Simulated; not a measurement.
# InSe: band edges from 1 to 3 sheets (PBEsol)

How do the band edges of InSe move as sheets are stacked?

All values are computed: unnamed code, PBEsol, plane waves, scalar-relativistic unless marked; slabs or sheets with vacuum, the vacuum level from the planar mean of the electrostatic potential.

| sheets | ionisation potential (eV) | affinity (eV) | gap (eV) | gap on the path |
| --- | --- | --- | --- | --- |
| 1 | 5.98 | 4.36 | 1.62 | indirect, from a point between K and Γ to Γ |
| 2 | 5.54 | 4.59 | 0.95 | indirect, from a point between K and Γ to Γ |
| 3 | 5.38 | 4.69 | 0.69 | indirect, from a point between K and Γ to Γ |

From 1 to 3 sheets the gap goes from 1.62 to 0.69 eV: the valence top moves up by 0.60 eV and the conduction bottom down by 0.33 eV. Most of the change is in the valence band. Levels whose orbitals reach out of the sheet split into bonding and antibonding partners across the gap between sheets, and the partner nearer the gap forms the new edge.

Kohn–Sham gaps are too small, and the added screening by further sheets, which shifts true quasiparticle edges, is missing.

Wall times in the study that this comes from, which may hold more runs than are used here (InSe, k-mesh 6×6×1, cutoff 420 eV), on shared hosts:

| run | level | atoms | hardware | wall time |
| --- | --- | --- | --- | --- |
| relaxation of atoms | PBEsol+D3(BJ) | 4 | 4 threads of Arm Neoverse V1 | 7.5 s |
| SCF, states at listed k-points, fields at the nuclei and DOS | PBEsol | 4 | 4 threads of Arm Neoverse V1 | 13 s |
| relaxation of atoms | PBEsol+D3(BJ) | 8 | 4 threads of Intel Xeon 6975P-C (Granite Rapids) | 21 s |
| SCF, states at listed k-points, fields at the nuclei and DOS | PBEsol | 8 | 4 threads of Intel Xeon 6975P-C (Granite Rapids) | 30 s |
| relaxation of atoms | PBEsol+D3(BJ) | 12 | 4 threads of Intel Xeon Platinum 8488C (Sapphire Rapids) | 35 s |
| SCF, states at listed k-points, fields at the nuclei and DOS | PBEsol | 12 | 4 threads of Intel Xeon Platinum 8488C (Sapphire Rapids) | 39 s |
